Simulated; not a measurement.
# SnS (F-43m): from the cell to its phonons, part 3 of 3

Aim: the vibrations of SnS (F-43m), their spectra, and whether the structure is stable.

DFT PBEsol, scalar-relativistic, plane waves, PAW; PAW set soft_1.

So far. Step 4 (Tight relaxation): The forces vanish by symmetry and the pressure is -0.007 GPa, within the tolerances set. The cell now holds 33.05 Å³/atom. Step 5 (Modes at Γ): Before it was imposed, the acoustic sum rule was missed by 2.1e-5 eV/Å². Small misses are needed for a sound result but don't prove that mesh and cutoff are converged. The lowest optical mode is real, 153 cm⁻¹. The relaxed cell has a = 6.419 Å (conventional setting).

### 6. Response at finite wavevector

Stability and thermal properties need the whole zone. Linear response on a 4×4×4 q mesh gives force constants as far as a supercell of that size would.

Contents of input.yaml:

```yaml
crystal:
  lattice:
    - [0.0, 3.209302437, 3.209302437]
    - [3.209302437, 0.0, 3.209302437]
    - [3.209302437, 3.209302437, 0.0]
  atoms:
    - { symbol: Sn, position: [0.0, 0.0, 0.0] }
    - { symbol: S, position: [0.75, 0.75, 0.75] }
kpoints:
  mp_grid: { grid: [12, 12, 12] }
hamiltonian:
  xc: pbesol
  pseudopotentials: { kind: paw, paw: { folder: soft_1 }, xc_functional: pbe }
scf:
  occupations: { method: methfessel_paxton, width: 0.2 }
output:
  eigenvalues: true
phonons:
  method: dfpt
  qmesh: [4, 4, 4]
  temperatures: { t_max: 1000, t_step: 50 }
  qpath:
    path:
      - [[0.0, 0.0, 0.0], [-0.5, -0.5, 0.0], [-0.375, -0.375, 0.25]]
      - [[-0.375, 0.0, 0.375], [0.0, 0.0, 0.0], [0.0, 0.0, 0.5], [-0.5, -0.25, 0.25], [-0.5, -0.5, 0.0]]
    npoints: 10
```

Started as:

```bash
dft run input.yaml --threads 4 --pin off --max-ram 10240MiB --backend cpu --events-out ev --progress --plain --runs-dir out
```

Numbers of over 12 decimals in the logs are rounded to 6 here.

The program printed:

```text
Warning: phonons: the dynamical matrix that this run interpolates holds no multipole term above the dipole-dipole one, and a site of this crystal is no centre of inversion, so its interpolated transverse optical and acoustic branches and sound speeds can stay off near Gamma, and the density of states and the thermodynamics with them. What a run solves at a wave vector of phonons.qpoints, Gamma apart, where the deck admits one, is free of this, and under fd what a larger phonons.supercell samples
[...]
Crystal: 2 atoms, lattice volume = 66.109 Å³
Basis set: ecut = 420 eV, 1291 PW (Γ), exchange–correlation on 64×64×64 points (8 copies of the dense FFT grid, shifted against one another)
Bands: 14, of which v1, the nominal top of the filled ones, is band 10 counted from 1 (9 counted from 0)
Symmetry: 24 space group operations
k-points: 72 of 1728 (time reversal used)
[...]
SCF iter   1: F=—  HF=-6835.078127 eV  |F-HF|=—  |Δ(HF+E_count)|=         —  Δρ=1.84e-2  dr2=4.55e-1  ethr=3.10e-3  ⟨swp⟩=6.3  Hψ=6509  notcnv=0
[...]
SCF iter   9: F=-6834.964261 eV  HF=-6834.964261 eV  |F-HF|=1.82e-12  |Δ(HF+E_count)|=  2.45e-10  S|Δr|=    0.00e0  Δρ=5.23e-8  dr2=1.39e-12  ethr=1.00e-12  ⟨swp⟩=6.1  Hψ=5733  notcnv=0
SCF 1 converged in 9 iterations: F = -6834.964261 eV  dr2 = 1.39e-12
[...]
SCF iter   4: F=-6834.964261 eV  HF=-6834.964261 eV  |F-HF|=5.46e-12  |Δ(HF+E_count)|=  9.09e-12  S|Δr|=    0.00e0  Δρ=5.26e-8  dr2=2.01e-12  ethr=1.00e-12  ⟨swp⟩=4.1  Hψ=3205  notcnv=0
SCF 2 converged in 4 iterations: F = -6834.964261 eV  dr2 = 2.01e-12
phonons: the bands overlap, so this run is a metal and interpolates without the dipole-dipole term. If the crystal is really an insulator or semiconductor, its LO-TO splitting is missing
NSCF: frozen V_eff on 72 k-points
WARN: eigensolver did not converge in 33 slots of this pass, the one above among them; of largest residual over every band (k=24): 1 band(s) unlocked (lowest unlocked band 13, counted from 0; max residual 1.52e-1 eV among the unlocked bands, 1.52e-1 eV over every band); of lowest unlocked band (k=2): band 13
[...]
DFPT response loops at q = (0, 0, 0) (fractional): preconditioner auto → Kerker (q_TF=auto, 2.235 Å⁻¹) (partly filled bands, converged f_vac=0.098); β = 1.00, the filter's whole step (`scf.mixing.beta` (0.50) is not read by the response loops under this deck's `scf.mixing.preconditioner`; to damp them name `kerker` or `kerker_dos`, under which they read `scf.mixing.beta`, and type it under 1.00, their step now; both keys bind the ground state too); Broyden in place of MSR1
[...]
SCF converged after 9 iterations
[...]
Free energy (F): -6834.964261 eV
[...]
Internal energy: -6834.965710 eV  (E = F + TS)
E sigma→0 (E₀):  -6834.964623 eV
Entropy (-TS):   0.001448 eV (0.724 meV/atom)
Fermi energy:    5.331987 eV
[...]
--- Band table (eV; the first three rows and the last of 72) ---
  k-point 0: bands = [... 6 lower, 0.3877, 2.7424, 2.7424, 2.7424, 7.0419, 7.0419, 7.0419, 10.6283]
  k-point 1: bands = [... 6 lower, 0.1561, 2.7010, 2.7010, 2.8865, 6.9866, 7.1164, 7.1164, 10.9468]
  k-point 2: bands = [... 6 lower, -0.3689, 2.5944, 2.5944, 3.1298, 6.9927, 7.3025, 7.3025, 11.6276]
  k-point 71: bands = [... 6 lower, -2.2092, 1.1841, 1.2639, 5.3672, 7.2954, 7.2981, 9.6106, 10.5697]
--- Phonons (Γ-DFPT): 2 representative perturbations + reference (Σ response iterations 6) ---
  ASR residual: 2.058e-5 → 0.000e0 eV/Å²; symmetrization residual: 1.729e-6 eV/Å²
  ASR residual per site (eV/Å²): 4.50e-6 2.06e-5
  Γ frequencies (cm⁻¹): 0.00 0.00 0.00 152.89 152.89 152.89
--- Phonons (arbitrary-q DFPT): 8 irreducible q on the 4×4×4 mesh ---
  q = [0.0000, 0.0000, 0.0000] (star 1, of the zone-centre solve; hermiticity 1.59e-6, symmetrization 1.37e-11): -0.00 -0.00 0.00 152.89 152.89 152.89
  q = [0.0000, 0.0000, 0.2500] (star 8, 2 solved perturbations on 936 of 1728 k-point pairs; hermiticity 7.63e-7, symmetrization 4.41e-12): -25.18 -25.18 52.71 142.69 142.69 189.00
[...]
q = [0.0000, 0.2500, 0.2500] (star 6, 4 solved perturbations in 1608 linear systems a pass and spin channel, the states on 510 of 1728 k-point pairs; hermiticity 2.13e-6, symmetrization 3.98e-13): -76.29 -76.29 75.99 104.18 104.18 198.70
[...]
sum rule: each row above includes the acoustic sum rule's correction from the zone centre's row sums; it moved no ω² by more than (0.42 cm⁻¹)²
  mesh force constants: q→R imaginary residual 2.84e-18; ASR residual 2.058e-5 → 0.000e0 eV/Å²; symmetrization residual 1.332e-15 eV/Å²
  interpolated dispersion: 62 rows × 6 modes
  density of states and harmonic sums: on the 20×20×20 q-mesh, interpolated from the force constants of a 4×4×4 supercell (no non-analytic term)
  largest difference from the sums on the solved wave vectors: F 4.62e-3 eV, S 6.08e-6 and C_V 1.46e-6 eV/K
  zero-point energy: 0.030683 eV/cell   skipped modes (ω ≤ 0): 512, of them read as no rigid motion or as one in doubt: 509 (1.998e0 modes/cell left out, lowest -120.43 cm⁻¹)   left out of the sums: 3.33e-1 of the cell's modes: C_V's classical limit lies that fraction below 3 k_B per atom; for a crystal, a wire or a layer, F and S can be off by more, and a phonons.interpolated_qmesh denser along its periods is the remedy for the sampling
```

Run time: 5.4 min. Hardware: 4 threads of Arm Neoverse V1, shared host; peak memory 3.4 GiB.

Numbers from this step:

```yaml
sum_rule_residual_before_enforcement: 2.06e-5 eV/Å²
lowest_frequency_on_the_path: -120.4 cm⁻¹
highest_frequency_on_the_path_or_at_a_solved_wavevector: 199.6 cm⁻¹
lowest_mode_on_the_q_mesh_acoustic_modes_at_gamma_apart: -120.4 cm⁻¹
```

Frequencies (cm⁻¹) solved at each irreducible wavevector; negative means imaginary. Frequencies by wavevector, by row:

```csv
q in reciprocal lattice units,star,mode 1,mode 2,mode 3,mode 4,mode 5,mode 6
0 0 0,1,0,0,0,152.9,152.9,152.9
0 0 0.25,8,-25.2,-25.2,52.7,142.7,142.7,189
0 0 -0.5,4,-30.1,-30.1,102.3,133.1,133.1,175.9
0 0.25 0.25,6,-76.3,-76.3,76,104.2,104.2,198.7
0 0.25 -0.5,24,-81.7,-71.8,90,98.5,107.5,192.7
0 0.25 -0.25,12,-85.2,-32.1,83.5,106.5,130.3,176.9
0 -0.5 -0.5,3,-120.4,-120.4,77.1,77.1,102.4,186.3
0.25 -0.5 -0.25,6,-103.2,-91.9,78.7,89.4,114.8,190.6
```

Interpolated from a 4×4×4 q mesh. Phonon branches along the path, in cm⁻¹:

```csv
point,branch 1,branch 2,branch 3,branch 4,branch 5,branch 6
Γ,0,0,0,153,153,153
halfway,-76,-76,76,104,104,199
X,-120,-120,77,77,102,186
halfway,-116,-108,78,80,107,189
U,-109,-77,81,92,113,191
jump to K,-109,-77,81,92,113,191
halfway,-60,-20,67,118,142,180
Γ,0,0,0,153,153,153
halfway,-25,-25,53,143,143,189
L,-30,-30,102,133,133,176
halfway,-80,-48,93,108,115,187
W,-103,-92,79,89,115,191
halfway,-109,-104,78,83,110,190
X,-120,-120,77,77,102,186
```

The phonon branches as a text plot (rows in cm⁻¹):

```
    193 |    ***************                ***       ***********
    180 |   *               ********      **   *******
    166 |  *                        *    *
    153 |***                     ***********
    140 |   *                  ** **        ******
    126 |    **              **  *                ****
    113 |              **********                   ***********
    100 |      * ******    *                    *********      **
     86 |       ****   ********                *       ********
     73 |      *    *****      **             *          ********
     60 |    **                  *           *
     46 |   *                     **       **
     33 |  *                        *     *
     20 | *                          *   *
      6 |*                           ****
     -7 |                        ****   **
    -20 | *                    **    *    ***
    -34 |  *                 **   ***        ********
    -47 |   *               *    *                  ***
    -60 |    **            *    *                    * **
    -74 |      *          *    *                      *
    -87 |       *        *   **                        * ***
   -100 |        *      *  **                           ******
   -114 |         *********                                   ***
         Γ           X  U|K            Γ         L        W     X
```

Tetrahedra on a 20×20×20 mesh, mean over bins of 5 cm-1. Interpolated from a 4×4×4 q mesh. The phonon density of states by wavenumber; read off at these points:

```csv
wavenumber (cm⁻¹),phonon density of states (1/cm⁻¹/cell)
-122,2.0e-5
-112,0.00961
-108,0.0271
-102,0.0249
-98,0.0202
-88,0.0196
-78,0.0194
-68,0.0204
-62,0.0213
-52,0.0232
-42,0.0239
-32,0.0211
-28,0.0177
-18,0.00475
-8,8.9e-4
2,1.0e-5
8,7.0e-5
18,3.2e-4
28,8.6e-4
38,0.00168
42,0.00222
52,0.00354
62,0.00525
72,0.00767
78,0.0261
88,0.0733
98,0.0352
108,0.0588
112,0.0807
122,0.0259
132,0.0227
142,0.0138
148,0.0103
158,3.2e-4
168,9.7e-4
178,0.00874
182,0.0415
188,0.0684
192,0.0653
202,0
```

The partial phonon density of states has structure finer than the step of the table below, so its rows give means over 10 cm⁻¹, whole bins alone (the curve runs from -130 to 215 cm⁻¹). Peaks (cm⁻¹: height): S -105.8: 0.0282, -86.3: 0.0236, -66.7: 0.02, 130.7: 0.0141, 189.3: 0.0690; Sn -29.8: 0.0160, 85.2: 0.0625, 111.2: 0.0621.

Phonopy on the run's constants, 15x15x15 mesh, Gaussian sigma 2.5 cm-1. Interpolated from a 4×4×4 q mesh. Table of partial phonon density of states by wavenumber; means over each step; values in 1/cm⁻¹/cell:

```csv
wavenumber (cm⁻¹),S,Sn
-120,0.00277,5.4e-5
-110,0.0168,7.4e-4
-100,0.0216,0.00158
-90,0.0183,0.00256
-80,0.0133,0.00277
-70,0.0170,0.00634
-60,0.0118,0.00644
-50,0.0136,0.0121
-40,0.00936,0.0120
-30,0.00754,0.0140
-20,0.00196,0.00480
-10,5.2e-4,0.00166
0,1.1e-4,4.0e-4
10,5.3e-5,1.8e-4
20,1.0e-4,3.7e-4
30,2.1e-4,7.7e-4
40,4.2e-4,0.00157
50,6.9e-4,0.00258
60,0.00103,0.00390
70,0.00145,0.00657
80,0.00374,0.0402
90,0.00758,0.0480
100,0.00803,0.0310
110,0.0111,0.0517
120,0.0125,0.0196
130,0.0136,0.00956
140,0.0108,0.00523
150,0.00549,0.00191
160,5.8e-4,1.6e-4
170,0.00150,3.9e-4
180,0.0220,0.00424
190,0.0553,0.00577
200,0.00916,1.0e-3
210,1.6e-5,1.7e-6
```

Second derivatives of the energy by pair, one row for each kind of neighbour of each atom listed. Each entry sums the pair over the periodic images of the supercell that the q mesh stands for, and in a polar crystal it holds the long-range dipole part too. Force constants by pair, by row:

```csv
atom,neighbour,distance (Å),third of the trace (eV/Å²),along the pair's line (eV/Å²)
Sn1,itself,0,3.555,–
Sn1,S,2.779,-0.619,-1.309
Sn1,Sn,4.539,-0.0683,-0.4992
Sn1,S,5.322,-0.0299,0.067
Sn1,Sn,6.419,-0.0778,-0.0775
Sn1,S,6.995,0.056,0.0904
S2,itself,0,1.305,–
S2,Sn,2.779,-0.619,-1.309
S2,S,4.539,0.1146,-0.268
S2,Sn,5.322,-0.0299,0.067
S2,S,6.419,-0.089,-0.1548
S2,Sn,6.995,0.056,0.0904
```

Symmetry leaves 8 wavevectors to solve. The lowest mode among them, the acoustic zeros apart, lies at q = (0, -0.5, -0.5) and is imaginary, 120.4i cm⁻¹, so the energy falls along it.

### 7. Finite displacements in a supercell

Finite displacements in a 2×2×2 supercell give force constants from forces alone. They are exact at the wavevectors that the supercell holds, where they check the linear-response result.

Changes to input.yaml since step 6:

```diff
@@ -18,4 +18,4 @@
 phonons:
-  method: dfpt
-  qmesh: [4, 4, 4]
+  method: fd
+  supercell: [2, 2, 2]
   temperatures: { t_max: 1000, t_step: 50 }
```

The program printed:

```text
[...]
Crystal: 16 atoms, lattice volume = 528.874 Å³
Basis set: ecut = 420 eV, 10417 PW (Γ), exchange–correlation on 128×128×128 points (8 copies of the dense FFT grid, shifted against one another)
Bands: 95, of which v1, the nominal top of the filled ones, is band 80 counted from 1 (79 counted from 0)
Symmetry: 192 space group operations
k-points: 16 of 216 (time reversal used)
[...]
SCF iter   1: F=—  HF=-54679.714091 eV  |F-HF|=—  |Δ(HF+E_count)|=         —  Δρ=6.43e-8  dr2=2.18e-11  ethr=1.00e-12  ⟨swp⟩=3.0  Hψ=3941  notcnv=0
[...]
SCF iter   2: F=-54679.714091 eV  HF=-54679.714091 eV  |F-HF|=1.46e-11  |Δ(HF+E_count)|=  2.18e-11  S|Δr|=    0.00e0  Δρ=2.23e-8  dr2=2.28e-12  ethr=1.00e-12  ⟨swp⟩=4.2  Hψ=4716  notcnv=0
SCF 1 converged in 2 iterations: F = -54679.714091 eV  dr2 = 2.28e-12
[...]
Crystal: 2 atoms, lattice volume = 66.109 Å³
Basis set: ecut = 420 eV, 1291 PW (Γ), exchange–correlation on 64×64×64 points (8 copies of the dense FFT grid, shifted against one another)
Bands: 14, of which v1, the nominal top of the filled ones, is band 10 counted from 1 (9 counted from 0)
Symmetry: 24 space group operations
k-points: 72 of 1728 (time reversal used)
[...]
SCF iter   2: F=-6834.964261 eV  HF=-6834.964261 eV  |F-HF|=7.82e-11  |Δ(HF+E_count)|=   1.48e-6  S|Δr|=    0.00e0  Δρ=2.66e-7  dr2=5.52e-11  ethr=1.00e-12  ⟨swp⟩=7.6  Hψ=4844  notcnv=0
SCF 2 converged in 2 iterations: F = -6834.964261 eV  dr2 = 5.52e-11
[...]
Symmetry: 4 space group operations
k-points: 46 of 216 (time reversal used)
[...]
SCF iter   7: F=-54679.714080 eV  HF=-54679.714080 eV  |F-HF|=0.00e0  |Δ(HF+E_count)|=  1.46e-11  S|Δr|=    0.00e0  Δρ=2.23e-8  dr2=2.99e-12  ethr=1.00e-12  ⟨swp⟩=7.1  Hψ=22710  notcnv=0
SCF 3 converged in 7 iterations: F = -54679.714080 eV  dr2 = 2.99e-12
[...]
SCF iter   7: F=-54679.714087 eV  HF=-54679.714087 eV  |F-HF|=2.18e-11  |Δ(HF+E_count)|=  1.46e-11  S|Δr|=    0.00e0  Δρ=3.20e-8  dr2=4.92e-12  ethr=1.00e-12  ⟨swp⟩=7.1  Hψ=24136  notcnv=0
SCF 4 converged in 7 iterations: F = -54679.714087 eV  dr2 = 4.92e-12
[...]
SCF converged after 2 iterations
[...]
Free energy (F): -54679.714091 eV
[...]
Internal energy: -54679.725677 eV  (E = F + TS)
E sigma→0 (E₀):  -54679.716987 eV
Entropy (-TS):   0.011586 eV (0.724 meV/atom)
Fermi energy:    5.331988 eV
[...]
--- Band table (eV; the first three rows and the last of 16) ---
  k-point 0: bands = [... 76 lower, 3.1736, 4.7024, 4.7024, 4.7024, 5.2681, 5.2681, 5.2681, 7.0419, ... 11 higher]
  k-point 1: bands = [... 76 lower, 3.5758, 4.7648, 4.7648, 4.7648, 5.4369, 5.4369, 5.4369, 6.9866, ... 11 higher]
  k-point 2: bands = [... 76 lower, 4.1864, 4.7926, 4.7926, 4.7926, 5.9432, 5.9432, 5.9432, 6.9927, ... 11 higher]
  k-point 15: bands = [... 76 lower, 4.7468, 4.7468, 5.1652, 5.1652, 6.1132, 6.1132, 6.7941, 6.7941, ... 11 higher]
--- Phonons: 2 displaced members + reference (amplitude 0.0025 Å, Σ member SCF iterations 14) ---
  symmetry images taken by strict's conditions (phonons.symmetry_images: auto; settled by no image being taken that strict refuses)
  ASR residual: 4.228e-4 → 0.000e0 eV/Å²; symmetrization residual: 1.063e-5 eV/Å²
  largest component of a force at the reference: 1.5e-16 eV/Å
  ASR residual per site (eV/Å²): 1.33e-4 4.23e-4
  Γ frequencies (cm⁻¹): 0.00 0.00 0.00 152.89 152.89 152.89
[...]
```

Elapsed: 2.4 min, on 4 threads; peak memory 2.4 GiB; 9.3 min of CPU time.

Numbers from this step:

| Item | Value |
| --- | --- |
| atoms in the supercell | 16 |
| sum-rule residual before enforcement | 4.23e-4 eV/Å² |
| highest frequency on the path or at a solved wavevector | 186.3 cm⁻¹ |

Interpolated from a 2×2×2 supercell. The phonon branches at the labelled points (cm⁻¹):

```csv
point,branch 1,branch 2,branch 3,branch 4,branch 5,branch 6
Γ,0,0,0,153,153,153
halfway,-36,-36,83,113,113,177
X,-120,-120,77,77,102,186
halfway,-112,-106,78,81,103,180
U,-90,-59,83,89,106,163
jump to K,-90,-59,83,89,106,163
halfway,-29,38,84,135,138,155
Γ,0,0,0,153,153,153
halfway,-17,-17,84,143,143,159
L,-30,-30,102,133,133,176
halfway,-62,47,90,108,129,151
W,-111,61,94,101,116,127
halfway,-116,-78,80,84,103,172
X,-120,-120,77,77,102,186
```

The phonon branches as a text plot (rows in cm⁻¹):

```
    180 |      **********                       ***           ***
    167 |   ***          **                  ***   **        *
    154 |***               *   **************        **     *
    142 |  **               *** *****      ****        **  *
    129 |    **             *****              ************
    116 |      *           * **                     **   **
    103 |       * ********* *                 ******* ***********
     90 |       **      *********           **       *********
     78 |    ***  *********      *         *                 ****
     65 |                         **                    ****
     52 |   *               ****    *     *           **
     39 |  *               *    *        *           *
     27 | *                      *   *  *
     14 |  **                     ***               *
      1 |**                          ****                   *
    -12 |    **                   ****   ****      *
    -25 |                       **           ******
    -37 |      *             ***                  ***
    -50 |                   *                        *       *
    -63 |       *         *                           *
    -76 |                * *                           *
    -88 |        *      * *                             *     *
   -101 |         **   ***
   -114 |           ****                                 ********
         Γ           X  U|K            Γ         L        W     X
```

Tetrahedra on a 18×18×18 mesh, mean over bins of 5 cm-1. Interpolated from a 2×2×2 supercell. Phonon density of states against wavenumber; read off at these points:

```csv
wavenumber (cm⁻¹),phonon density of states (1/cm⁻¹/cell)
-122,1.0e-5
-108,0.00978
-92,0.0101
-78,0.0106
-62,0.0118
-48,0.0143
-32,0.0189
-18,0.0130
-2,0.00937
12,0.00975
28,0.00953
38,0.0100
52,0.0130
68,0.00257
82,0.0479
88,0.0929
98,0.0429
112,0.0312
128,0.0428
132,0.0586
142,0.0236
158,0.0349
162,0.0409
172,0.0203
188,6.2e-4
```

At Γ the two methods differ by at most 0.0 cm⁻¹.

### 8. What came out

| Item | Value |
| --- | --- |
| space group after relaxation (within 0.01 Å) | F-43m |
| volume per atom | 33.1 Å³ |
| electronic character | no gap on this mesh |
| highest optical mode at the zone centre (no LO-TO term) | 153 cm⁻¹ |
| lowest optical zone-centre mode | 153 cm⁻¹ |
| lowest mode on the q mesh (acoustic modes at Γ apart) | -120 cm⁻¹ |
| highest frequency on the path or at a solved wavevector | 200 cm⁻¹ |
| imaginary modes on the 4×4×4 q mesh | yes |

**Reading.** Modes are clearly imaginary (beyond 10i cm⁻¹) at 7 of the 8 irreducible wavevectors, most at q = (0, -0.5, -0.5) (120.4i cm⁻¹), so this structure is not a minimum of the energy. The optical modes at Γ form one degenerate level at 153 cm⁻¹. The highest mode in this list at Γ, 152.9 cm⁻¹, is mostly motion of S (79 % of the kinetic energy). Finite displacements and linear response differ by 0.0 cm⁻¹ in the highest zone-centre mode. Where the functional closes the gap at Γ, the partly filled states at that one point of a Γ-centred mesh soften the zone-centre modes by up to a few per cent. With no gap, or one that is small against the smearing, the frequencies hang on the k mesh and the smearing, most of all near Kohn anomalies. A semilocal functional can close a gap that the real compound would have, so the metallic treatment may be an artefact of the level. Spin-orbit coupling is left out, which can matter for the heavy elements here. The PAW files were made for PBE and serve the other functionals too. A phonon run warned that its eigensolver left some bands unconverged in a pass. These are harmonic frequencies at zero temperature: anharmonic shifts, linewidths and thermal expansion are left out.

[Logs are printed without paths, hosts, clocks, repeated set-up lines and the standing remarks that a program may print on its own settings, such as how far it seeks lower states.]

[Hosts, paths, dates, database ids (printed as entryN), source tags and the programs' standing remarks are cut or masked in the printed files.]
